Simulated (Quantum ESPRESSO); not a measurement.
# MnAu4: which magnetic order is lowest

Wanted: the moments of MnAu4 and the energy of each order that was tried.

Program: Quantum ESPRESSO 7.5. Level of theory: LDA; plane waves with GBRV 1.5 LDA potentials, no spin-orbit coupling. Results are calculated unless marked as measured.

## Step 1: The starting structure

Symmetry: I4/m, No. 87, tetragonal system. Conventional cell: a = 6.531 Å, b = 6.531 Å, c = 4.002 Å, α = 90.00°, β = 90.00°, γ = 90.00°. Nearest to Mn lie 12 Au at 2.86 to 2.93 Å. Au has 9 Au at 2.85 to 2.98 Å and 3 Mn at 2.86 to 2.93 Å nearest. Farther neighbours are not listed.

The cell comes from Materials Project 2023-11-01, a database of computed structures, and need not be the stable phase.

## Step 2: Start 1: ferro +

The signs are those of the starting moments on the seeded atoms, the atoms that are given a moment.

pw.in

```
&CONTROL
  calculation = 'scf'
  prefix = 'pwscf'
  outdir = './tmp'
  pseudo_dir = './pseudo'
  disk_io = 'nowf'
/
&SYSTEM
  ibrav = 0
  celldm(1) = 8
  nat = 5
  ntyp = 2
  ecutwfc = 40
  ecutrho = 280
  nbnd = 41
  occupations = 'smearing'
  smearing = 'fd'
  degauss = 0.00734986
  nspin = 2
  starting_magnetization(1) = 0.2333
  starting_magnetization(2) = 0
/
&ELECTRONS
  conv_thr = 1d-08
  electron_maxstep = 150
  mixing_beta = 0.3
/
ATOMIC_SPECIES
Mn     54.9380 mn_lda_v1.5.uspp.F.UPF
Au    196.9666 au_lda_v1.uspp.F.UPF
CELL_PARAMETERS alat
  -0.7713098232084    0.7713098232084    0.4726816080395
   0.7713098232084   -0.7713098232084    0.4726816080395
   0.7713098232084    0.7713098232084   -0.4726816080395
ATOMIC_POSITIONS crystal
Mn      0.0000000000    0.0000000000    0.0000000000
Au      0.6015449600    0.7953882600    0.3969332300
Au      0.7953882600    0.3984550400    0.1938433000
Au      0.2046117400    0.6015449600    0.8061567000
Au      0.3984550400    0.2046117400    0.6030667700
K_POINTS automatic
14 14 14 0 0 0
```

Started as:

```
> OMP_NUM_THREADS=1 mpirun -n 4 pw.x -nk 4 -in pw.in > pw.out
```

Log:

```text
Program PWSCF v.7.5 starts

     Message from routine setup:
     using ibrav=0 with symmetry is DISCOURAGED, use correct ibrav instead

     K-points division:     npool     =       4
     Subspace diagonalization in iterative solution of the eigenvalue problem:

     G-vector sticks info
     --------------------
     sticks:   dense  smooth     PW     G-vecs:    dense   smooth      PW
     Sum        1479     841    289                45561    19659    4013

     Using Slab Decomposition

     bravais-lattice index     =            0
     lattice parameter (alat)  =       8.0000  a.u.
     unit-cell volume          =     575.9123 (a.u.)^3
     number of atoms/cell      =            5
     number of atomic types    =            2
     number of electrons       =        59.00
     number of Kohn-Sham states=           41
     kinetic-energy cutoff     =      40.0000  Ry
     charge density cutoff     =     280.0000  Ry
     scf convergence threshold =      1.0E-08
     mixing beta               =       0.3000
     number of iterations used =            8  plain     mixing
     Exchange-correlation= SLA  PZ   NOGX NOGC
                           (   1   1   0   0   0   0   0)

     celldm(1)=   8.000000  celldm(2)=   0.000000  celldm(3)=   0.000000
     celldm(4)=   0.000000  celldm(5)=   0.000000  celldm(6)=   0.000000

     crystal axes: (cart. coord. in units of alat)
               a(1) = (  -0.771310   0.771310   0.472682 )
               a(2) = (   0.771310  -0.771310   0.472682 )
               a(3) = (   0.771310   0.771310  -0.472682 )

     reciprocal axes: (cart. coord. in units 2 pi/alat)
               b(1) = (  0.000000  0.648248  1.057794 )
               b(2) = (  0.648248  0.000000  1.057794 )
               b(3) = (  0.648248  0.648248  0.000000 )

     PseudoPot. # 1 for Mn read from file:
     mn_lda_v1.5.uspp.F.UPF
     Pseudo is Ultrasoft + core correction, Zval = 15.0
     Generated by new atomic code, or converted to UPF format
     Using radial grid of  859 points,  6 beta functions with:
                l(1) =   0
                l(2) =   0
                l(3) =   1
                l(4) =   1
                l(5) =   2
                l(6) =   2
     Q(r) pseudized with  8 coefficients,  rinner =    0.950   0.950   0.950
                                                       0.950   0.950

     PseudoPot. # 2 for Au read from file:
     au_lda_v1.uspp.F.UPF
     Pseudo is Ultrasoft + core correction, Zval = 11.0
     Generated by new atomic code, or converted to UPF format
     Using radial grid of  985 points,  7 beta functions with:
                l(1) =   0
                l(2) =   0
                l(3) =   1
                l(4) =   1
                l(5) =   2
                l(6) =   2
                l(7) =   3
     Q(r) pseudized with  6 coefficients,  rinner =    1.900   1.900   1.900
                                                       1.900   1.900   1.900
                                                       1.900

     atomic species   valence    mass     pseudopotential
     Mn               15.00    54.93800     Mn( 1.00)
     Au               11.00   196.96660     Au( 1.00)

     Starting magnetic structure
     atomic species   magnetization
     Mn              0.233
     Au              0.000

      8 Sym. Ops., with inversion, found

   Cartesian axes

     site n.     atom                  positions (alat units)
         1        Mn     tau(   1) = (   0.0000000   0.0000000   0.0000000  )
         2        Au     tau(   2) = (   0.4556717   0.1566453   0.4726816  )
         3        Au     tau(   3) = (  -0.1566453   0.4556717   0.4726816  )
         4        Au     tau(   4) = (   0.9279551   0.3156381   0.0000000  )
         5        Au     tau(   5) = (   0.3156381   0.6146646   0.0000000  )

     number of k points=   376  Fermi-Dirac smearing, width (Ry)=  0.0073

     Number of k-points >= 100: set verbosity='high' to print them.

     Dense  grid:    45561 G-vectors     FFT dimensions: (  54,  54,  54)

     Smooth grid:    19659 G-vectors     FFT dimensions: (  40,  40,  40)

     Check: negative core charge=   -0.000010
     Generating pointlists ...
     new r_m :   0.2784 (alat units)  2.2274 (a.u.) for type    1
     new r_m :   0.2776 (alat units)  2.2206 (a.u.) for type    2

     Initial potential from superposition of free atoms

     starting charge      58.4996, renormalised to      59.0000
     Starting wfcs are   49 randomized atomic wfcs

     Self-consistent Calculation

     iteration #  1     ecut=    40.00 Ry     beta= 0.30
     Davidson diagonalization with overlap
     ethr =  1.00E-02,  avg # of iterations =  2.9

     total energy              =    -670.03589207 Ry
     estimated scf accuracy    <       2.40617160 Ry

     total magnetization       =     3.17 Bohr mag/cell
     absolute magnetization    =     3.31 Bohr mag/cell

     iteration #  2     ecut=    40.00 Ry     beta= 0.30
     Davidson diagonalization with overlap
     ethr =  4.08E-03,  avg # of iterations =  2.1

     total energy              =    -669.92389129 Ry
     estimated scf accuracy    <      10.78401197 Ry

     total magnetization       =     1.20 Bohr mag/cell
     absolute magnetization    =     1.23 Bohr mag/cell

     iteration #  3     ecut=    40.00 Ry     beta= 0.30
     Davidson diagonalization with overlap
     ethr =  4.08E-03,  avg # of iterations =  2.0

     total energy              =    -670.83310372 Ry
     estimated scf accuracy    <       0.03410305 Ry

     total magnetization       =     3.81 Bohr mag/cell
     absolute magnetization    =     4.00 Bohr mag/cell

     [... further iterations left out ...]

     iteration # 11     ecut=    40.00 Ry     beta= 0.30
     Davidson diagonalization with overlap
     ethr =  7.18E-09,  avg # of iterations =  2.3

     negative rho (up, down):  0.000E+00 1.256E-04

     total energy              =    -670.84757660 Ry
     estimated scf accuracy    <       0.00000264 Ry

     total magnetization       =     4.08 Bohr mag/cell
     absolute magnetization    =     4.35 Bohr mag/cell

     iteration # 12     ecut=    40.00 Ry     beta= 0.30
     Davidson diagonalization with overlap
     ethr =  4.48E-09,  avg # of iterations =  1.6

     negative rho (up, down):  0.000E+00 1.256E-04

     total energy              =    -670.84757700 Ry
     estimated scf accuracy    <       0.00000004 Ry

     total magnetization       =     4.07 Bohr mag/cell
     absolute magnetization    =     4.35 Bohr mag/cell

     iteration # 13     ecut=    40.00 Ry     beta= 0.30
     Davidson diagonalization with overlap
     ethr =  6.23E-11,  avg # of iterations =  4.7

     negative rho (up, down):  0.000E+00 1.255E-04

     total energy              =    -670.84757702 Ry
     estimated scf accuracy    <       0.00000005 Ry

     total magnetization       =     4.07 Bohr mag/cell
     absolute magnetization    =     4.35 Bohr mag/cell

     iteration # 14     ecut=    40.00 Ry     beta= 0.30
     Davidson diagonalization with overlap
     ethr =  6.23E-11,  avg # of iterations =  2.0

     negative rho (up, down):  0.000E+00 1.255E-04

     Magnetic moment per site  (integrated on atomic sphere of radius R)
     atom   1 (R=0.278)  charge= 13.6937  magn=  3.9174
     atom   2 (R=0.278)  charge=  9.2729  magn=  0.0273
     atom   3 (R=0.278)  charge=  9.2729  magn=  0.0273
     atom   4 (R=0.278)  charge=  9.2729  magn=  0.0273
     atom   5 (R=0.278)  charge=  9.2729  magn=  0.0273

     End of self-consistent calculation

     Number of k-points >= 100: set verbosity='high' to print the bands.

     the Fermi energy is    14.5942 ev

!    total energy              =    -670.84757702 Ry
     estimated scf accuracy    <          6.7E-09 Ry
     smearing contrib. (-TS)   =      -0.00393958 Ry
     internal energy E=F+TS    =    -670.84363744 Ry

     The total energy is F=E-TS. E is the sum of the following terms:
     one-electron contribution =     -79.93995101 Ry
     hartree contribution      =     100.05100847 Ry
     xc contribution           =    -274.59791772 Ry
     ewald contribution        =    -416.35677718 Ry

     total magnetization       =     4.07 Bohr mag/cell
     absolute magnetization    =     4.35 Bohr mag/cell

     convergence has been achieved in  14 iterations

=------------------------------------------------------------------------------=
   JOB DONE.
=------------------------------------------------------------------------------=
```

The job ended after 13 min (4 MPI ranks of Intel Xeon at 2.70GHz, shared host; peak memory 1.9 GiB).

Spin moment in the atom's sphere by atom:

```tsv
atom	spin moment in the atom's sphere (μB)
Mn1	3.92
Au2	0.03
Au3	0.03
Au4	0.03
Au5	0.03
```

Read from the output:

```
smearing term TS       : 0.05360 eV
magnetization          : 4.074 μB
absolute magnetization : 4.352 μB
final state            : ferromagnetic
```

## Step 3: Start 2: antiferro q=(1/2,1/2,1/2) +−

This order needs a doubled cell of 10 atoms. The wavevector q is in fractions of the reciprocal vectors of the crystal's primitive cell, as the cells of these inputs are built from it; moments change sign between cells as cos(2π q·R).

pw.in

```
&CONTROL
  calculation = 'scf'
  prefix = 'pwscf'
  outdir = './tmp'
  pseudo_dir = './pseudo'
  disk_io = 'nowf'
/
&SYSTEM
  ibrav = 0
  celldm(1) = 8
  nat = 10
  ntyp = 3
  ecutwfc = 40
  ecutrho = 280
  nbnd = 74
  occupations = 'smearing'
  smearing = 'fd'
  degauss = 0.00734986
  nspin = 2
  starting_magnetization(1) = 0.2333
  starting_magnetization(2) = -0.2333
  starting_magnetization(3) = 0
/
&ELECTRONS
  conv_thr = 2d-08
  electron_maxstep = 150
  mixing_beta = 0.3
/
ATOMIC_SPECIES
Mn1    54.9380 mn_lda_v1.5.uspp.F.UPF
Mn2    54.9380 mn_lda_v1.5.uspp.F.UPF
Au    196.9666 au_lda_v1.uspp.F.UPF
CELL_PARAMETERS alat
  -1.5426196464168    1.5426196464168    0.9453632160790
   0.0000000000000    0.0000000000000    0.9453632160790
   0.0000000000000    1.5426196464168    0.0000000000000
ATOMIC_POSITIONS crystal
Mn1     0.0000000000    0.0000000000    0.0000000000
Mn2     0.5000000000    0.0000000000    0.0000000000
Au      0.7046117350    0.7953882600    0.3969332300
Au      0.2046117350    0.7953882600    0.3969332300
Au      0.1015449600    0.3984550400    0.1938433000
Au      0.6015449600    0.3984550400    0.1938433000
Au      0.3984550400    0.6015449600    0.8061567000
Au      0.8984550400    0.6015449600    0.8061567000
Au      0.7953882650    0.2046117400    0.6030667700
Au      0.2953882650    0.2046117400    0.6030667700
K_POINTS automatic
7 14 14 0 0 0
```

Log:

```text
[banner, memory and clock lines left out]
Program PWSCF v.7.5 starts

     Message from routine setup:
     using ibrav=0 with symmetry is DISCOURAGED, use correct ibrav instead

     bravais-lattice index     =            0
     lattice parameter (alat)  =       8.0000  a.u.
     unit-cell volume          =    1151.8247 (a.u.)^3
     number of atoms/cell      =           10
     number of atomic types    =            3
     number of electrons       =       118.00
     number of Kohn-Sham states=           74
     kinetic-energy cutoff     =      40.0000  Ry
     charge density cutoff     =     280.0000  Ry
     scf convergence threshold =      2.0E-08
     mixing beta               =       0.3000
     number of iterations used =            8  plain     mixing
     Exchange-correlation= SLA  PZ   NOGX NOGC
                           (   1   1   0   0   0   0   0)

     celldm(1)=   8.000000  celldm(2)=   0.000000  celldm(3)=   0.000000
     celldm(4)=   0.000000  celldm(5)=   0.000000  celldm(6)=   0.000000

     crystal axes: (cart. coord. in units of alat)
               a(1) = (  -1.542620   1.542620   0.945363 )
               a(2) = (   0.000000   0.000000   0.945363 )
               a(3) = (   0.000000   1.542620   0.000000 )

     reciprocal axes: (cart. coord. in units 2 pi/alat)
               b(1) = ( -0.648248  0.000000  0.000000 )
               b(2) = (  0.648248 -0.000000  1.057794 )
               b(3) = (  0.648248  0.648248 -0.000000 )

     PseudoPot. # 1 for Mn read from file:
     mn_lda_v1.5.uspp.F.UPF
     Pseudo is Ultrasoft + core correction, Zval = 15.0

     PseudoPot. # 2 for Mn read from file:
     mn_lda_v1.5.uspp.F.UPF
     Pseudo is Ultrasoft + core correction, Zval = 15.0

     PseudoPot. # 3 for Au read from file:
     au_lda_v1.uspp.F.UPF
     Pseudo is Ultrasoft + core correction, Zval = 11.0

     atomic species   valence    mass     pseudopotential
     Mn1              15.00    54.93800     Mn( 1.00)
     Mn2              15.00    54.93800     Mn( 1.00)
     Au               11.00   196.96660     Au( 1.00)

     Starting magnetic structure
     atomic species   magnetization
     Mn1             0.233
     Mn2            -0.233
     Au              0.000

      8 Sym. Ops., with inversion, found

   Cartesian axes

     site n.     atom                  positions (alat units)
         1        Mn1    tau(   1) = (   0.0000000   0.0000000   0.0000000  )
         2        Mn2    tau(   2) = (  -0.7713098   0.7713098   0.4726816  )
         3        Au     tau(   3) = (  -1.0869479   1.6992649   1.4180448  )
         4        Au     tau(   4) = (  -0.3156381   0.9279551   0.9453632  )
         5        Au     tau(   5) = (  -0.1566453   0.4556717   0.4726816  )
         6        Au     tau(   6) = (  -0.9279551   1.2269816   0.9453632  )
         7        Au     tau(   7) = (  -0.6146646   1.8582577   0.9453632  )
         8        Au     tau(   8) = (  -1.3859744   2.6295676   1.4180448  )
         9        Au     tau(   9) = (  -1.2269816   2.1572842   0.9453632  )
        10        Au     tau(  10) = (  -0.4556717   1.3859744   0.4726816  )

     number of k points=   204  Fermi-Dirac smearing, width (Ry)=  0.0073

     Number of k-points >= 100: set verbosity='high' to print them.

     Dense  grid:    91109 G-vectors     FFT dimensions: ( 108,  45,  72)

     Smooth grid:    39403 G-vectors     FFT dimensions: (  80,  32,  50)

     Check: negative core charge=   -0.000009
     Generating pointlists ...
     new r_m :   0.2784 (alat units)  2.2274 (a.u.) for type    1
     new r_m :   0.2784 (alat units)  2.2274 (a.u.) for type    2
     new r_m :   0.2776 (alat units)  2.2206 (a.u.) for type    3

     Initial potential from superposition of free atoms

     starting charge     116.9992, renormalised to     118.0000
     Starting wfcs are   98 randomized atomic wfcs

     Self-consistent Calculation

     iteration #  1     ecut=    40.00 Ry     beta= 0.30
     Davidson diagonalization with overlap
     ethr =  1.00E-02,  avg # of iterations =  2.0

     total energy              =   -1339.97495619 Ry
     estimated scf accuracy    <       4.94407412 Ry

     total magnetization       =    -0.00 Bohr mag/cell
     absolute magnetization    =     6.21 Bohr mag/cell

     iteration #  2     ecut=    40.00 Ry     beta= 0.30
     Davidson diagonalization with overlap
     ethr =  4.19E-03,  avg # of iterations =  3.2

     total energy              =   -1339.82429964 Ry
     estimated scf accuracy    <      22.68405966 Ry

     total magnetization       =     0.00 Bohr mag/cell
     absolute magnetization    =     2.14 Bohr mag/cell

     [... further iterations left out ...]

     iteration # 14     ecut=    40.00 Ry     beta= 0.30
     Davidson diagonalization with overlap
     ethr =  2.61E-10,  avg # of iterations =  2.4

     negative rho (up, down):  1.296E-04 1.296E-04

     total energy              =   -1341.68107184 Ry
     estimated scf accuracy    <       0.00000009 Ry

     total magnetization       =     0.00 Bohr mag/cell
     absolute magnetization    =     8.69 Bohr mag/cell

     iteration # 15     ecut=    40.00 Ry     beta= 0.30
     Davidson diagonalization with overlap
     ethr =  7.80E-11,  avg # of iterations =  2.0

     negative rho (up, down):  1.295E-04 1.295E-04

     Magnetic moment per site  (integrated on atomic sphere of radius R)
     atom   1 (R=0.278)  charge= 13.6862  magn=  3.9734
     atom   2 (R=0.278)  charge= 13.6862  magn= -3.9734
     atom   3 (R=0.278)  charge=  9.2754  magn=  0.0184
     atom   4 (R=0.278)  charge=  9.2754  magn= -0.0184
     atom   5 (R=0.278)  charge=  9.2755  magn=  0.0184
     atom   6 (R=0.278)  charge=  9.2755  magn= -0.0184
     atom   7 (R=0.278)  charge=  9.2755  magn= -0.0184
     atom   8 (R=0.278)  charge=  9.2755  magn=  0.0184
     atom   9 (R=0.278)  charge=  9.2754  magn= -0.0184
     atom  10 (R=0.278)  charge=  9.2754  magn=  0.0184

     End of self-consistent calculation

     Number of k-points >= 100: set verbosity='high' to print the bands.

     the Fermi energy is    14.6561 ev

!    total energy              =   -1341.68107185 Ry
     estimated scf accuracy    <          6.7E-09 Ry
     smearing contrib. (-TS)   =      -0.00951156 Ry
     internal energy E=F+TS    =   -1341.67156030 Ry

     The total energy is F=E-TS. E is the sum of the following terms:
     one-electron contribution =    -159.81896425 Ry
     hartree contribution      =     200.08215296 Ry
     xc contribution           =    -549.22119464 Ry
     ewald contribution        =    -832.71355436 Ry

     total magnetization       =     0.00 Bohr mag/cell
     absolute magnetization    =     8.69 Bohr mag/cell

     convergence has been achieved in  15 iterations
```

Run time: 29 min. Hardware: 4 MPI ranks; peak memory 3.3 GiB.

Spin moment in the atom's sphere by atom:

```tsv
atom	spin moment in the atom's sphere (μB)
Mn1	3.97
Mn2	-3.97
Au3	0.02
Au4	-0.02
Au5	0.02
Au6	-0.02
Au7	-0.02
Au8	0.02
Au9	-0.02
Au10	0.02
```

Read from the output:

```
smearing term TS       : 0.1294 eV
magnetization          : 0 μB
absolute magnetization : 8.687 μB
final state            : antiferromagnetic
```

## Step 4: Ranking

An order is kept where moments of 0.15 μB or more survive with the typed signs; meshes match where a doubled cell samples the same k points as the first cell.

Orders:

```tsv
start	final state	typed order kept	energy over the lowest (meV a seeded atom)	largest site moment (μB)	net moment (μB a cell of the first run)	mesh matched	CPU time (s)
ferro +	ferromagnetic	yes	0	3.917	4.074	yes	3074
antiferro q=(1/2,1/2,1/2) +-	antiferromagnetic	yes	95.8	3.973	0	yes	7028
```

## Step 5: Results

| Quantity | Value |
| --- | --- |
| lowest state found | ferromagnetic (from ferro +) |
| largest site moment | 3.92 μB |
| next state with moments | antiferromagnetic, 95.8 meV a seeded atom higher |

**Reading.** This is the lowest of 2 collinear or spinless starts, no proof of the ground state. Energies are free energies at an electronic temperature of 1160 K, which lowers moments and differences where the moments are itinerant.

[Logs and program files are shortened in this print: banners, set-up blocks, solver, clock and traceback lines can be left out without a mark of their own.]

[Logs are printed without paths, hosts, clocks, repeated set-up lines and the standing remarks that a program may print on its own settings, such as how far it seeks lower states.]

[Hosts, paths, dates, database ids (printed as entryN), source tags and the programs' standing remarks are cut or masked in the printed files.]

[Where a cell is said to come from a database of computed structures, the database is the Materials Project.]
